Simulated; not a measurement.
**Monolayer ScHCl: surface electronic structure**

Aim: the bands that angle-resolved photoemission would see on monolayer ScHCl, and the vacuum level.

Main program and level: unnamed code; DFT, LDA, plane-wave PAW, default files, scalar-relativistic.

## 1. The starting structure

The structure is trigonal, space group R-3m (No. 166). Conventional cell: a = 3.495 Å, b = 3.495 Å, c = 27.695 Å, α = 90.00°, β = 90.00°, γ = 120.00°. Sc has 4 H at 2.00 to 2.08 Å and 3 Cl at 2.59 Å nearest. Nearest to Cl lie 3 Sc at 2.59 Å. H has 4 Sc at 2.00 to 2.08 Å nearest. Farther neighbours and most contacts between anions are not listed.

Structure file:

```cif
data_structure
_symmetry_space_group_name_H-M 'R-3m:H'
_symmetry_Int_Tables_number 166
_cell_length_a 3.4953
_cell_length_b 3.4953
_cell_length_c 27.6950
_cell_angle_alpha 90.000
_cell_angle_beta 90.000
_cell_angle_gamma 120.000
_cell_volume 293.01
loop_
_atom_site_label
_atom_site_type_symbol
_atom_site_symmetry_multiplicity
_atom_site_Wyckoff_symbol
_atom_site_fract_x
_atom_site_fract_y
_atom_site_fract_z
_atom_site_occupancy
Sc1 Sc 6 c 0.00000 0.00000 0.12137 1
Cl1 Cl 6 c 0.33333 0.66667 0.27036 1
H1 H 6 c 0.00000 0.00000 0.19364 1
```

## 2. The crystal that the slab is cut from

The crystal itself, as given and without relaxation, is the reference for what the surface changes.

File input.yaml:

```yaml
crystal:
  lattice:
    - [1.7476266831, 1.0089927359, 9.2316645878]
    - [-1.7476266831, 1.0089927359, 9.2316645878]
    - [0.0, -2.0179854718, 9.2316645878]
  atoms:
    - { symbol: Sc, position: [0.12136749, 0.12136749, 0.12136749] }
    - { symbol: Sc, position: [0.87863251, 0.87863251, 0.87863251] }
    - { symbol: Cl, position: [0.60369742, 0.60369742, 0.60369742] }
    - { symbol: Cl, position: [0.39630258, 0.39630258, 0.39630258] }
    - { symbol: H, position: [0.19363844, 0.19363844, 0.19363844] }
    - { symbol: H, position: [0.80636156, 0.80636156, 0.80636156] }
kpoints:
  mp_grid: { grid: [14, 14, 14] }
scf:
  occupations: { method: fermi_dirac, width: 0.05 }
  n_extra_bands: 12
hamiltonian:
  xc: lda
  pseudopotentials: { kind: paw }
output:
  forces: true
  stress: true
  efg: { contact_densities: true }
  dos:
    projected: true
    de: 0.05
    e_range: [-30, 12]
    nscf_kmesh: { grid: [18, 18, 18] }
```

The run is started by

```console
> dft run input.yaml --threads 2 --pin off --max-ram 4096MiB --backend cpu --events-out ev --progress --plain --runs-dir out
```

Numbers of over 12 decimals in the logs are rounded to 6 here.

The log of the run:

```text
basis.fft_grid_basis auto: the FFT boxes are laid along the combinations [[1, 0, -1], [0, 1, -1], [0, 0, 1]] of the cell's own vectors, 3.495, 3.495 and 9.450 Å long. The dense box has 24×24×64 points. Along the cell's own vectors, as sized, it would have 64×64×64, 7.11 times as many. Of the 12 symmetry operations that the crystal satisfies within crystal.symmetry.tolerance (time reversal apart; of a slab, those that [...]
scf.n_extra_bands = 12 over 19 filled bands (N_el = 38.0): the run solves 31 bands
Engine: dft, aarch64-unknown-linux-gnu
Pseudopotentials: kind: paw
Pseudopotential: Sc, paw, valence charge 11, recommended cutoff 420 eV (normal), Sc.paw
Pseudopotential: Cl, paw, valence charge 7, recommended cutoff 420 eV (normal), Cl.paw
Pseudopotential: H, paw, valence charge 1, recommended cutoff 420 eV (normal), H.paw
Functional definition: SPW92
  exchange = slater_x
  correlation = pw_c
Crystal: 6 atoms, lattice volume = 97.672 Å³
Basis set: ecut = 420 eV, 1903 PW (Γ), FFT grids on a1−a3, a2−a3, a3
Bands: 31, of which v1, the nominal top of the filled ones, is band 19 counted from 1 (18 counted from 0)
Symmetry: 12 space group operations
Space group: R-3m (ITA 166), of the structure as read, at distance tolerance 4.6e-5 Å
k-points: 288 of 2744
Non-local potential: Sc, projectors of the file, l = 0: 3, l = 1: 2, l = 2: 3, l = 3: 1
Non-local potential: Cl, projectors of the file, l = 0: 2, l = 1: 2, l = 2: 2
Non-local potential: H, projectors of the file, l = 0: 2, l = 1: 1
PAW form: soft (Blöchl's): semilocal exchange-correlation on the pseudo side does not see the compensation charge
PAW frozen core: Sc, regenerated for the run's functional, and the local potential with it (the file was generated under x = pbe(κ = 0.804, μ = 0.219515), c = pbe(β = 0.066725))
PAW frozen core: Cl, regenerated for the run's functional, and the local potential with it (the file was generated under x = pbe(κ = 0.804, μ = 0.219515), c = pbe(β = 0.066725))
PAW one-centre angular grid: Sc, 590 points (default); XC on 64 Gauss nodes
PAW one-centre angular grid: Cl, 110 points (default); XC on 64 Gauss nodes
PAW one-centre angular grid: H, 110 points (default); XC on 64 Gauss nodes
Initial density: superposition of atomic densities (neutral atoms: chi_scale 0, normalization atom), corrected by the library's trained network
Initial wavefunctions: pseudopotential atomic-orbital guess
Functional: x = slater, c = lda
SCF iter   1: F=—  HF=-6306.141855 eV  |F-HF|=—  |Δ(HF+E_count)|=         —  Δρ=8.10e-3  dr2=6.06e-2  ethr=1.77e-3  ⟨swp⟩=6.0  Hψ=39841  notcnv=0  defer=69
preconditioner: auto → LDOS  [metal: Δε(μ)=0.036 eV  Ē_g=10.053 eV  σ=0.050 eV  W_gap=0.18  n_scr=24 (ndim 8)  ℏωp=17.6 eV  f_vac=0.098  D(μ)=1.10/eV (n_scr^D=4)  β→1.0]
SCF iter   2: F=—  HF=-6306.135473 eV  |F-HF|=—  |Δ(HF+E_count)|=   6.38e-3  Δρ=4.78e-3  dr2=4.29e-2  ethr=1.59e-4  ⟨swp⟩=2.0  Hψ=16868  notcnv=0  defer=738
SCF iter   3: F=—  HF=-6306.125283 eV  |F-HF|=—  |Δ(HF+E_count)|=   1.02e-2  Δρ=1.19e-3  dr2=3.99e-3  ethr=1.13e-4  ⟨swp⟩=2.0  Hψ=13835  notcnv=0  defer=738
SCF iter   4: F=—  HF=-6306.124460 eV  |F-HF|=—  |Δ(HF+E_count)|=   8.23e-4  Δρ=2.60e-4  dr2=8.22e-5  ethr=1.05e-5  ⟨swp⟩=1.9  Hψ=11246  notcnv=0  defer=738
SCF iter   5: F=—  HF=-6306.124432 eV  |F-HF|=—  |Δ(HF+E_count)|=   2.77e-5  Δρ=5.36e-5  dr2=1.59e-6  ethr=2.16e-7  ⟨swp⟩=2.0  Hψ=11528  notcnv=0  defer=738
SCF iter   6: F=-6306.124432 eV  HF=-6306.124432 eV  |F-HF|=2.00e-8  |Δ(HF+E_count)|=   4.50e-7  Δρ=1.17e-5  dr2=7.96e-8  ethr=2.63e-10  ⟨swp⟩=8.3  Hψ=38907  notcnv=0
SCF 1 converged in 6 iterations: F = -6306.124432 eV  dr2 = 7.96e-8
  greatest PAW one-centre occupation: 0.998 electrons in one spin orbital (limit 2), on the Sc atom at site 1 (counted from 0), in its partial waves of l = 0
NSCF: frozen V_eff on 580 k-points
SCF converged after 6 iterations
Free energy (F): -6306.124432 eV
Harris-Foulkes:  -6306.124432 eV  (|F-HF|=2.00e-8)
Internal energy: -6306.115043 eV  (E = F + TS)
E sigma→0 (E₀):  -6306.119737 eV
Entropy (-TS):   -0.009390 eV (-1.565 meV/atom)
Fermi energy:    7.694078 eV
--- Per-component energies (eV) ---
  E_band       = -413.476494
  E_kinetic    = 874.270063
  E_local      = -3017.757511  (includes V_loc(G=0)·N_el)
  E_nonlocal   = 233.425964
  E_hartree    = 1127.022837
  E_xc         = -438.425827
  E_vxc        = -526.604557  (∫ρ·V_xc dr)
  E_paw        = -3070.656972  (= ΣΔE_a)
  E_vpaw       = -230.862576  (= ΣTr[D̂ρ^β])
  E_aug_tail   = -0.002091  (compensation charges beyond the density's cutoff)
  E_ewald      = -2014.982335
  E_core_change = 0.990829  (= ΣΔE_core)
  E_smearing   = -0.009390  (= −TS)
  E_closure    = -0.000000  (closes the sum)
  Σ components = -6306.124432   (vs F -6306.124432, Δ=0.00e0)
--- Forces (eV/Å), atoms counted from 1 ---
  atom   1  Sc     0.00000000     0.00000000    -0.26854008
  atom   2  Sc     0.00000000    -0.00000000     0.26854008
  atom   3  Cl     0.00000000     0.00000000    -0.48856348
  atom   4  Cl     0.00000000    -0.00000000     0.48856348
  atom   5  H      0.00000000     0.00000000    -0.03120673
  atom   6  H      0.00000000    -0.00000000     0.03120673
  max |Σ_I F_I| component: 4.86e-17 eV/Å
--- Stress (GPa, compression-positive) ---
       -4.870939       0.000000       0.000000
        0.000000      -4.870939      -0.000000
        0.000000      -0.000000      -4.511187
  P = ⅓ Tr σ = -4.7510 GPa (-47.510 kbar)
--- PAW observables at the nuclei: V_zz in 10²¹ V/m², potentials from the cell's mean, atoms counted from 1 ---
  atom   1  Sc V_zz =    -0.630827   η = 0.0000   by run symmetry: allowed
            electrostatic potential = -2366.006378 V   contact ρ = 48230.229171 e/Å³
  atom   2  Sc V_zz =    -0.630827   η = 0.0000   by run symmetry: allowed
            electrostatic potential = -2366.006378 V   contact ρ = 48230.229171 e/Å³
  atom   3  Cl V_zz =    +0.622464   η = 0.0000   by run symmetry: allowed
            electrostatic potential = -1775.007599 V   contact ρ = 23905.764573 e/Å³
  atom   4  Cl V_zz =    +0.622464   η = 0.0000   by run symmetry: allowed
            electrostatic potential = -1775.007599 V   contact ρ = 23905.764573 e/Å³
  atom   5  H  V_zz =    +0.094457   η = 0.0000   by run symmetry: allowed
            electrostatic potential = -41.064850 V   contact ρ = 2.798116 e/Å³
  atom   6  H  V_zz =    +0.094457   η = 0.0000   by run symmetry: allowed
            electrostatic potential = -41.064850 V   contact ρ = 2.798116 e/Å³
--- Band table (eV; the first three rows and the last of 288) ---
  k-point 0: bands = [... 15 lower, 3.2637, 3.2637, 4.0298, 8.0557, 8.0557, 8.1751, 8.4573, 8.4573, ... 8 higher]
  k-point 1: bands = [... 15 lower, 3.2391, 3.2470, 4.0074, 7.8654, 8.0467, 8.2050, 8.5150, 8.5223, ... 8 higher]
  k-point 2: bands = [... 15 lower, 3.1702, 3.1718, 3.8581, 7.4730, 8.0648, 8.2347, 8.6388, 8.6840, ... 8 higher]
  k-point 287: bands = [... 15 lower, 3.2380, 3.2380, 3.5710, 8.0565, 8.0565, 8.2760, 8.4744, 8.4744, ... 8 higher]
```

Elapsed: 57 s, on 2 threads of Arm Neoverse V1, shared host; peak memory 0.98 GiB; 1.9 min of CPU time.

Reading the cycles: dr2 is the Hartree energy of the density residual (eV), the measure of convergence; HF is the Harris–Foulkes estimate of the energy, which meets the free energy F at convergence.

This step gave:

| Item | Value |
| --- | --- |
| free energy | -6306.1244 eV |
| energy at zero smearing | -6306.1197 eV |
| smearing term TS | 0.009390 eV |
| Fermi energy | 7.694 eV |
| symmetry operations | 12 |
| pressure | -4.751 GPa |
| zero of energy | Fermi level |
| share of occupied states in no projected shell | 0.0054 of the occupied states in the window |
| DOS at the Fermi level | 1.298 states/eV/cell |

Simulated valence spectra by photon energy, shown to 13 eV, since a deeper line would dwarf them at some energies; the 100 % can be that line's tail at the edge; this run's widths, added to any smearing of the DOS itself: Gaussian 0.2 eV, Lorentzian 0.1 eV plus 0.03 an eV of depth. Table of intensity by binding energy, zero at the Fermi level; values in % of the maximum within 13 eV:

| binding energy (eV) | 21.2 eV | 60 eV | 1486.7 eV | 5950 eV | 9251.7 eV |
| --- | --- | --- | --- | --- | --- |
| -1 | 0.319 | 0.638 | 0.475 | 0.740 | 0.907 |
| 0 | 3.47 | 12.1 | 1.39 | 1.46 | 1.74 |
| 1 | 11.1 | 38.9 | 4.04 | 4.41 | 5.50 |
| 2 | 2.09 | 5.50 | 1.53 | 1.95 | 2.31 |
| 3 | 1.89 | 2.31 | 2.15 | 2.62 | 2.92 |
| 4 | 14.3 | 15.6 | 13.3 | 13.7 | 13.9 |
| 5 | 99.2 | 98.2 | 99.3 | 99.3 | 98.9 |
| 6 | 49.5 | 44.8 | 56.0 | 61.5 | 65.1 |
| 7 | 29.5 | 27.9 | 32.6 | 45.2 | 54.2 |
| 8 | 5.77 | 5.31 | 7.93 | 18.8 | 26.5 |
| 9 | 1.07 | 1.12 | 1.93 | 3.74 | 4.94 |
| 10 | 0.538 | 0.644 | 1.47 | 3.15 | 4.24 |
| 11 | 0.335 | 0.486 | 1.47 | 3.55 | 4.89 |
| 12 | - | 0.446 | 1.71 | 4.58 | 6.44 |

Recipe: projected DOS times atomic cross section and asymmetry factor (unpolarised light, 90° from the beam), occupied states only, Fermi edge at 20 K, a Lorentzian width of 0.1 eV growing by 0.03 eV per eV of binding energy, and a resolution of 0.2 eV. Curves are cut 10 eV under the photon energy, above any shell that the free atom's threshold puts out of reach, or at the lower edge of the window: 11.2 eV at 21.2 eV, 30 eV at 60 eV, 30 eV at 1486.7 eV, 30 eV at 5950 eV and 30 eV at 9251.7 eV. Matrix elements of the solid and inelastic losses aren't modelled, nor non-dipole terms, which matter above 3 keV.

Share of each shell in the spectrum's area (%), by photon energy:

| shell | 21.2 eV | 60 eV | 1486.7 eV | 5950 eV | 9251.7 eV |
| --- | --- | --- | --- | --- | --- |
| Sc 4s | 0.1 | 0.5 | 0.8 | 2.1 | 2.6 |
| Sc 3p | 0.0 | 13.7 | 61.4 | 44.0 | 36.4 |
| Sc 3d | 20.3 | 48.4 | 0.8 | 0.1 | 0.1 |
| Cl 3s | 0.0 | 11.1 | 20.9 | 44.9 | 54.1 |
| Cl 3p | 68.5 | 22.8 | 15.9 | 8.8 | 6.8 |
| H 1s | 11.0 | 3.3 | 0.0 | 0.0 | 0.0 |

The DOS rests on a finite mesh, so a small value at the Fermi level is uncertain. At the Fermi level the DOS is 1.30 states/eV a cell, and on the broadened curves Sc 3d holds 94 % of the total there.

[end of part 1 of 4]

[Logs are printed without paths, hosts, clocks, repeated set-up lines and the standing remarks that a program may print on its own settings, such as how far it seeks lower states.]

[Hosts, paths, dates, database ids (printed as entryN), source tags and the programs' standing remarks are cut or masked in the printed files.]

[Maps of the electrostatic potential energy from the program leave out the sawtooth potential of an applied field or a dipole correction, so their vacuum need not be flat; work functions include it.]
